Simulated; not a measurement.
# Preparing LaNbO4 (I4_1/a) as a host crystal, part 2 of 3

Aim: the runs on the perfect crystal LaNbO4 (I4_1/a) that a defect calculation needs first.

Plane-wave PAW DFT, LDA; single point of the host's primitive cell on a dense mesh (the session's first sound run).

So far: Starting point; Primitive cell on a dense mesh; Self-consistent run.

## 4. Defect free supercell relaxed from its symmetric sites

This cell, the one that will hold the defects, is built from the relaxed host. Its coarser k-points can move the atoms a little, so it is relaxed from the symmetric sites, as the reference for the test of stability.

This step: plane-wave PAW DFT, LDA; relaxation of the defect-free supercell from its symmetric sites.

Contents of pristine.symmetric/input.yaml:

```yaml
crystal:
  lattice:
    - [-5.3268257964, 5.3268257964, 11.3148860869]
    - [5.3268257964, -5.3268257964, 11.3148860869]
    - [7.9902386946, 7.9902386946, -16.9723291304]
  atoms:
    - { symbol: La, position: [0.0, 0.0, 0.0] }
    - { symbol: La, position: [0.375, 0.125, 0.1666666667] }
    - { symbol: Nb, position: [0.25, 0.25, 0.0] }
    - { symbol: Nb, position: [0.125, 0.375, 0.1666666667] }
    - { symbol: O, position: [0.3257875464, 0.2901735731, 0.1364797864] }
    - { symbol: O, position: [0.1651735731, 0.2104538936, 0.1429240178] }
    - { symbol: O, position: [0.4960678668, 0.4507875464, 0.1904093155] }
    - { symbol: O, position: [0.0854538936, 0.1210678668, 0.1968535469] }
    - { symbol: O, position: [0.2895461064, 0.0039321332, 0.3031464531] }
    - { symbol: O, position: [0.3789321332, 0.1742124536, 0.3095906845] }
    - { symbol: O, position: [0.2098264269, 0.4145461064, 0.0237426489] }
    - { symbol: O, position: [0.0492124536, 0.3348264269, 0.0301868803] }
    - { symbol: La, position: [0.0, 0.0, 0.3333333333] }
    - { symbol: La, position: [0.375, 0.125, 0.5] }
    - { symbol: Nb, position: [0.25, 0.25, 0.3333333333] }
    - { symbol: Nb, position: [0.125, 0.375, 0.5] }
    - { symbol: O, position: [0.3257875464, 0.2901735731, 0.4698131197] }
    - { symbol: O, position: [0.1651735731, 0.2104538936, 0.4762573511] }
    - { symbol: O, position: [0.4960678668, 0.4507875464, 0.5237426489] }
    - { symbol: O, position: [0.0854538936, 0.1210678668, 0.5301868803] }
    - { symbol: O, position: [0.2895461064, 0.0039321332, 0.6364797864] }
    - { symbol: O, position: [0.3789321332, 0.1742124536, 0.6429240178] }
    - { symbol: O, position: [0.2098264269, 0.4145461064, 0.3570759822] }
    - { symbol: O, position: [0.0492124536, 0.3348264269, 0.3635202136] }
    - { symbol: La, position: [0.0, 0.0, 0.6666666667] }
    - { symbol: La, position: [0.375, 0.125, 0.8333333333] }
    - { symbol: Nb, position: [0.25, 0.25, 0.6666666667] }
    - { symbol: Nb, position: [0.125, 0.375, 0.8333333333] }
    - { symbol: O, position: [0.3257875464, 0.2901735731, 0.8031464531] }
    - { symbol: O, position: [0.1651735731, 0.2104538936, 0.8095906845] }
[... 108 atom lines left out ...]
    - { symbol: O, position: [0.9960678668, 0.9507875464, 0.8570759822] }
    - { symbol: O, position: [0.5854538936, 0.6210678668, 0.8635202136] }
    - { symbol: O, position: [0.7895461064, 0.5039321332, 0.9698131197] }
    - { symbol: O, position: [0.8789321332, 0.6742124536, 0.9762573511] }
    - { symbol: O, position: [0.7098264269, 0.9145461064, 0.6904093155] }
    - { symbol: O, position: [0.5492124536, 0.8348264269, 0.6968535469] }
basis:
  ecutwfc: 420
  xc_grid: 2
hamiltonian:
  xc: lda
kpoints:
  mp_grid: { grid: [1, 1, 1] }
scf:
  occupations: { method: fermi_dirac, width: 0.01 }
  max_iter: 80
output:
  forces: true
relax:
  f_tol: 0.01
  max_steps: 60
  escape_saddle: false
checkpoint:
  write: "../pristine.symmetric.run"
  compress: false
  write_wavefunctions: false
  write_every: 100000
```

Started as:

```sh
$ dft run input.yaml --threads 4 --pin off --max-ram 15073MiB --backend cpu --events-out ev --progress --plain --runs-dir out
```

Numbers of over 12 decimals in the logs are rounded to 6 here.

Log:

```text
[... repeated set-up lines and file paths are left out, and long positions are rounded to six places ...]
[...]
Crystal: 144 atoms, lattice volume = 1926.364 Å³
Basis set: ecut = 420 eV, 37643 PW (Γ), exchange–correlation on 192×192×288 points (8 copies of the dense FFT grid, shifted against one another)
Bands: 720, of which v1, the nominal top of the filled ones, is band 576 counted from 1 (575 counted from 0)
Symmetry: 24 space group operations
[...]
k-points: 1
[...]
SCF iter   1: F=—  HF=-305975.570802 eV  |F-HF|=—  |Δ(HF+E_count)|=         —  Δρ=1.80e-2  dr2=5.90e0  ethr=1.77e-3  ⟨swp⟩=7.0  Hψ=3085  notcnv=0
[...]
SCF iter   8: F=-305974.246386 eV  HF=-305974.246386 eV  |F-HF|=4.24e-7  |Δ(HF+E_count)|=   1.29e-6  Δρ=6.93e-6  dr2=8.95e-7  ethr=2.17e-10  ⟨swp⟩=2.0  Hψ=2128  notcnv=0
SCF 1 converged in 8 iterations: F = -305974.246386 eV  dr2 = 8.95e-7
[...]
relax step   1: F+E_penalty+E_count = -305974.24638592 eV  Δ(F+E_penalty+E_count) = +0.000e0 eV  max|allowed force component| = 6.441e-3 eV/Å  Δτ_max = 0.0000 Å  (8 SCF iters, dr2 threshold 2.50e-6 eV, accepted)
[...]
iter 1 solved again at ethr=7.71e-11 eV; its pass at ethr=3.10e-3 eV (dr2=8.88e-7 eV) is discarded
[...]
SCF iter   3: F=-305974.246386 eV  HF=-305974.246386 eV  |F-HF|=2.47e-8  |Δ(HF+E_count)|=   1.75e-8  Δρ=1.85e-6  dr2=8.60e-8  ethr=8.68e-12  ⟨swp⟩=3.0  Hψ=1756  notcnv=0
SCF 2 converged in 3 iterations: F = -305974.246386 eV  dr2 = 8.60e-8
relax step   2: F+E_penalty+E_count = -305974.24638635 eV  Δ(F+E_penalty+E_count) = -4.311e-7 eV  max|allowed force component| = 6.433e-3 eV/Å  Δτ_max = 0.0000 Å  (3 SCF iters, accepted)
SCF converged after 3 iterations
Free energy (F): -305974.246386 eV
[...]
Internal energy: -305974.246386 eV  (E = F + TS)
E sigma→0 (E₀):  -305974.246386 eV
Fermi energy:    11.077643 eV
[...]
--- Forces (eV/Å), atoms counted from 1 ---
  atom   1  La     0.00019528    -0.00021183    -0.00323232
  atom   2  La    -0.00019528     0.00021183     0.00323232
  atom   3  Nb     0.00643348    -0.00166864     0.00120322
  atom   4  Nb    -0.00643348     0.00166864    -0.00120322
  atom   5  O     -0.00146938     0.00242417     0.00016009
  atom   6  O     -0.00277879    -0.00222569     0.00189575
  atom   7  O      0.00309019     0.00129596     0.00217938
  atom   8  O     -0.00202924     0.00431868     0.00086690
  atom   9  O      0.00202924    -0.00431868    -0.00086690
  atom  10  O     -0.00309019    -0.00129596    -0.00217938
  atom  11  O      0.00277879     0.00222569    -0.00189575
  atom  12  O      0.00146938    -0.00242417    -0.00016009
  atom  13  La     0.00019528    -0.00021183    -0.00323232
  atom  14  La    -0.00019528     0.00021183     0.00323232
  atom  15  Nb     0.00643348    -0.00166864     0.00120322
  atom  16  Nb    -0.00643348     0.00166864    -0.00120322
  atom  17  O     -0.00146938     0.00242417     0.00016009
  atom  18  O     -0.00277879    -0.00222569     0.00189575
  atom  19  O      0.00309019     0.00129596     0.00217938
  atom  20  O     -0.00202924     0.00431868     0.00086690
  atom  21  O      0.00202924    -0.00431868    -0.00086690
  atom  22  O     -0.00309019    -0.00129596    -0.00217938
  atom  23  O      0.00277879     0.00222569    -0.00189575
  atom  24  O      0.00146938    -0.00242417    -0.00016009
  atom  25  La     0.00019528    -0.00021183    -0.00323232
  atom  26  La    -0.00019528     0.00021183     0.00323232
  atom  27  Nb     0.00643348    -0.00166864     0.00120322
  atom  28  Nb    -0.00643348     0.00166864    -0.00120322
  atom  29  O     -0.00146938     0.00242417     0.00016009
  atom  30  O     -0.00277879    -0.00222569     0.00189575
  atom  31  O      0.00309019     0.00129596     0.00217938
  atom  32  O     -0.00202924     0.00431868     0.00086690
  atom  33  O      0.00202924    -0.00431868    -0.00086690
  atom  34  O     -0.00309019    -0.00129596    -0.00217938
  atom  35  O      0.00277879     0.00222569    -0.00189575
  atom  36  O      0.00146938    -0.00242417    -0.00016009
  atom  37  La     0.00019528    -0.00021183    -0.00323232
  atom  38  La    -0.00019528     0.00021183     0.00323232
  atom  39  Nb     0.00643348    -0.00166864     0.00120322
  atom  40  Nb    -0.00643348     0.00166864    -0.00120322
[...]
atom 133  La     0.00019528    -0.00021183    -0.00323232
  atom 134  La    -0.00019528     0.00021183     0.00323232
  atom 135  Nb     0.00643348    -0.00166864     0.00120322
  atom 136  Nb    -0.00643348     0.00166864    -0.00120322
  atom 137  O     -0.00146938     0.00242417     0.00016009
  atom 138  O     -0.00277879    -0.00222569     0.00189575
  atom 139  O      0.00309019     0.00129596     0.00217938
  atom 140  O     -0.00202924     0.00431868     0.00086690
  atom 141  O      0.00202924    -0.00431868    -0.00086690
  atom 142  O     -0.00309019    -0.00129596    -0.00217938
  atom 143  O      0.00277879     0.00222569    -0.00189575
  atom 144  O      0.00146938    -0.00242417    -0.00016009
  max |Σ_I F_I| component: 3.04e-18 eV/Å
--- Relaxed structure (2 steps of the walk, 2 accepted, 0 SCFs on fresh bases) ---
  F+E_penalty+E_count = -305974.24638635 eV   max|allowed force component| = 6.433e-3 eV/Å
  atoms:
    - { symbol: La, position: [0.0, 0.0, 0.0] }
    - { symbol: La, position: [0.375000, 0.125000, 0.166667] }
    - { symbol: Nb, position: [0.250000, 0.250000, 0.0] }
    - { symbol: Nb, position: [0.125000, 0.375000, 0.166667] }
    - { symbol: O, position: [0.3257875464, 0.2901735731, 0.1364797864] }
    - { symbol: O, position: [0.1651735731, 0.2104538936, 0.1429240178] }
    - { symbol: O, position: [0.496068, 0.450788, 0.190409] }
    - { symbol: O, position: [0.085454, 0.121068, 0.196854] }
    - { symbol: O, position: [0.2895461064, 0.003932, 0.303146] }
    - { symbol: O, position: [0.378932, 0.174212, 0.309591] }
    - { symbol: O, position: [0.2098264269, 0.4145461064, 0.023743] }
    - { symbol: O, position: [0.049212, 0.3348264269, 0.030187] }
    - { symbol: La, position: [0.0, 0.0, 0.333333] }
    - { symbol: La, position: [0.375000, 0.125, 0.5] }
    - { symbol: Nb, position: [0.25, 0.25, 0.333333] }
    - { symbol: Nb, position: [0.125, 0.375000, 0.5] }
    - { symbol: O, position: [0.3257875464, 0.2901735731, 0.469813] }
    - { symbol: O, position: [0.165174, 0.210454, 0.476257] }
    - { symbol: O, position: [0.496068, 0.450788, 0.523743] }
    - { symbol: O, position: [0.085454, 0.121068, 0.530187] }
    - { symbol: O, position: [0.289546, 0.003932, 0.636480] }
    - { symbol: O, position: [0.378932, 0.174212, 0.6429240178] }
    - { symbol: O, position: [0.209826, 0.4145461064, 0.357076] }
    - { symbol: O, position: [0.0492124536, 0.334826, 0.363520] }
    - { symbol: La, position: [0.0, 0.0, 0.666667] }
    - { symbol: La, position: [0.375000, 0.125, 0.833333] }
    - { symbol: Nb, position: [0.25, 0.25, 0.666667] }
    - { symbol: Nb, position: [0.125, 0.375000, 0.833333] }
    - { symbol: O, position: [0.325788, 0.290174, 0.803146] }
    - { symbol: O, position: [0.165174, 0.2104538936, 0.809591] }
    - { symbol: O, position: [0.496068, 0.4507875464, 0.8570759822] }
    - { symbol: O, position: [0.085454, 0.121068, 0.8635202136] }
    - { symbol: O, position: [0.289546, 0.003932, 0.969813] }
    - { symbol: O, position: [0.378932, 0.174212, 0.976257] }
    - { symbol: O, position: [0.209826, 0.414546, 0.690409] }
    - { symbol: O, position: [0.049212, 0.3348264269, 0.696854] }
    - { symbol: La, position: [0.0, 0.500000, 0.0] }
    - { symbol: La, position: [0.375000, 0.625000, 0.166667] }
    - { symbol: Nb, position: [0.250000, 0.750000, 0.0] }
    - { symbol: Nb, position: [0.125000, 0.875000, 0.166667] }
    - { symbol: O, position: [0.3257875464, 0.790174, 0.136480] }
    - { symbol: O, position: [0.165174, 0.7104538936, 0.142924] }
    - { symbol: O, position: [0.496068, 0.950788, 0.190409] }
    - { symbol: O, position: [0.085454, 0.621068, 0.196854] }
    - { symbol: O, position: [0.2895461064, 0.5039321332, 0.303146] }
    - { symbol: O, position: [0.378932, 0.6742124536, 0.309591] }
    - { symbol: O, position: [0.209826, 0.914546, 0.023743] }
    - { symbol: O, position: [0.049212, 0.834826, 0.030187] }
    - { symbol: La, position: [-4.1205254617538736e-18, 0.500000, 0.333333] }
    - { symbol: La, position: [0.375, 0.625000, 0.5] }
    - { symbol: Nb, position: [0.250000, 0.750000, 0.333333] }
    - { symbol: Nb, position: [0.125000, 0.875000, 0.500000] }
    - { symbol: O, position: [0.3257875464, 0.7901735731, 0.469813] }
    - { symbol: O, position: [0.165174, 0.7104538936, 0.476257] }
    - { symbol: O, position: [0.496068, 0.9507875464, 0.523743] }
    - { symbol: O, position: [0.085454, 0.6210678668, 0.530187] }
    - { symbol: O, position: [0.289546, 0.503932, 0.636480] }
    - { symbol: O, position: [0.378932, 0.674212, 0.642924] }
    - { symbol: O, position: [0.209826, 0.914546, 0.357076] }
    - { symbol: O, position: [0.049212, 0.834826, 0.3635202136] }
    - { symbol: La, position: [0.0, 0.500000, 0.666667] }
    - { symbol: La, position: [0.375000, 0.625, 0.833333] }
    - { symbol: Nb, position: [0.25, 0.750000, 0.666667] }
    - { symbol: Nb, position: [0.125000, 0.875000, 0.833333] }
[...]
- { symbol: La, position: [0.500000, 0.0, 0.0] }
    - { symbol: La, position: [0.875000, 0.125000, 0.166667] }
    - { symbol: Nb, position: [0.750000, 0.250000, 0.0] }
    - { symbol: Nb, position: [0.625000, 0.375000, 0.166667] }
[...]
- { symbol: La, position: [0.500000, -4.1205254617538736e-18, 0.333333] }
    - { symbol: La, position: [0.875000, 0.125000, 0.500000] }
    - { symbol: Nb, position: [0.750000, 0.250000, 0.333333] }
    - { symbol: Nb, position: [0.625000, 0.375, 0.5] }
[...]
- { symbol: La, position: [0.500000, 0.0, 0.666667] }
    - { symbol: La, position: [0.875000, 0.125000, 0.833333] }
    - { symbol: Nb, position: [0.750000, 0.25, 0.666667] }
    - { symbol: Nb, position: [0.625, 0.375000, 0.833333] }
[...]
- { symbol: La, position: [0.500000, 0.500000, 0.0] }
    - { symbol: La, position: [0.875, 0.625000, 0.166667] }
    - { symbol: Nb, position: [0.75, 0.75, 0.0] }
    - { symbol: Nb, position: [0.625000, 0.875, 0.166667] }
[...]
- { symbol: La, position: [0.5, 0.5, 0.333333] }
    - { symbol: La, position: [0.875, 0.625, 0.5] }
    - { symbol: Nb, position: [0.75, 0.75, 0.333333] }
    - { symbol: Nb, position: [0.625, 0.875, 0.5] }
[...]
- { symbol: O, position: [0.7895461064, 0.503932, 0.636480] }
    - { symbol: O, position: [0.878932, 0.6742124536, 0.6429240178] }
    - { symbol: O, position: [0.709826, 0.914546, 0.357076] }
    - { symbol: O, position: [0.5492124536, 0.834826, 0.363520] }
    - { symbol: La, position: [0.5, 0.5, 0.666667] }
    - { symbol: La, position: [0.875000, 0.625, 0.833333] }
    - { symbol: Nb, position: [0.75, 0.75, 0.666667] }
    - { symbol: Nb, position: [0.625, 0.875000, 0.833333] }
    - { symbol: O, position: [0.8257875464, 0.790174, 0.803146] }
    - { symbol: O, position: [0.6651735731, 0.7104538936, 0.809591] }
    - { symbol: O, position: [0.9960678668, 0.9507875464, 0.8570759822] }
    - { symbol: O, position: [0.5854538936, 0.621068, 0.8635202136] }
    - { symbol: O, position: [0.7895461064, 0.5039321332, 0.969813] }
    - { symbol: O, position: [0.8789321332, 0.6742124536, 0.976257] }
    - { symbol: O, position: [0.709826, 0.914546, 0.690409] }
    - { symbol: O, position: [0.5492124536, 0.834826, 0.696854] }
```

It took 74 s on 4 threads of Arm Neoverse V1, shared host; peak memory 3.6 GiB; 4.8 min of CPU time.

Hardly anything moved in the relaxation; the energy changed by under 0.2 meV an atom.

(Part 2 of 3 ends here.)

[Logs are printed without paths, hosts, clocks, repeated set-up lines and the standing remarks that a program may print on its own settings, such as how far it seeks lower states.]

[Hosts, paths, dates, database ids (printed as entryN), source tags and the programs' standing remarks are cut or masked in the printed files.]

[Runs of the host that timed out are not shown.]

[For some hosts the program warned that the k-mesh of the response run may be too coarse for force constants and the static dielectric constant; such warnings are not always shown.]
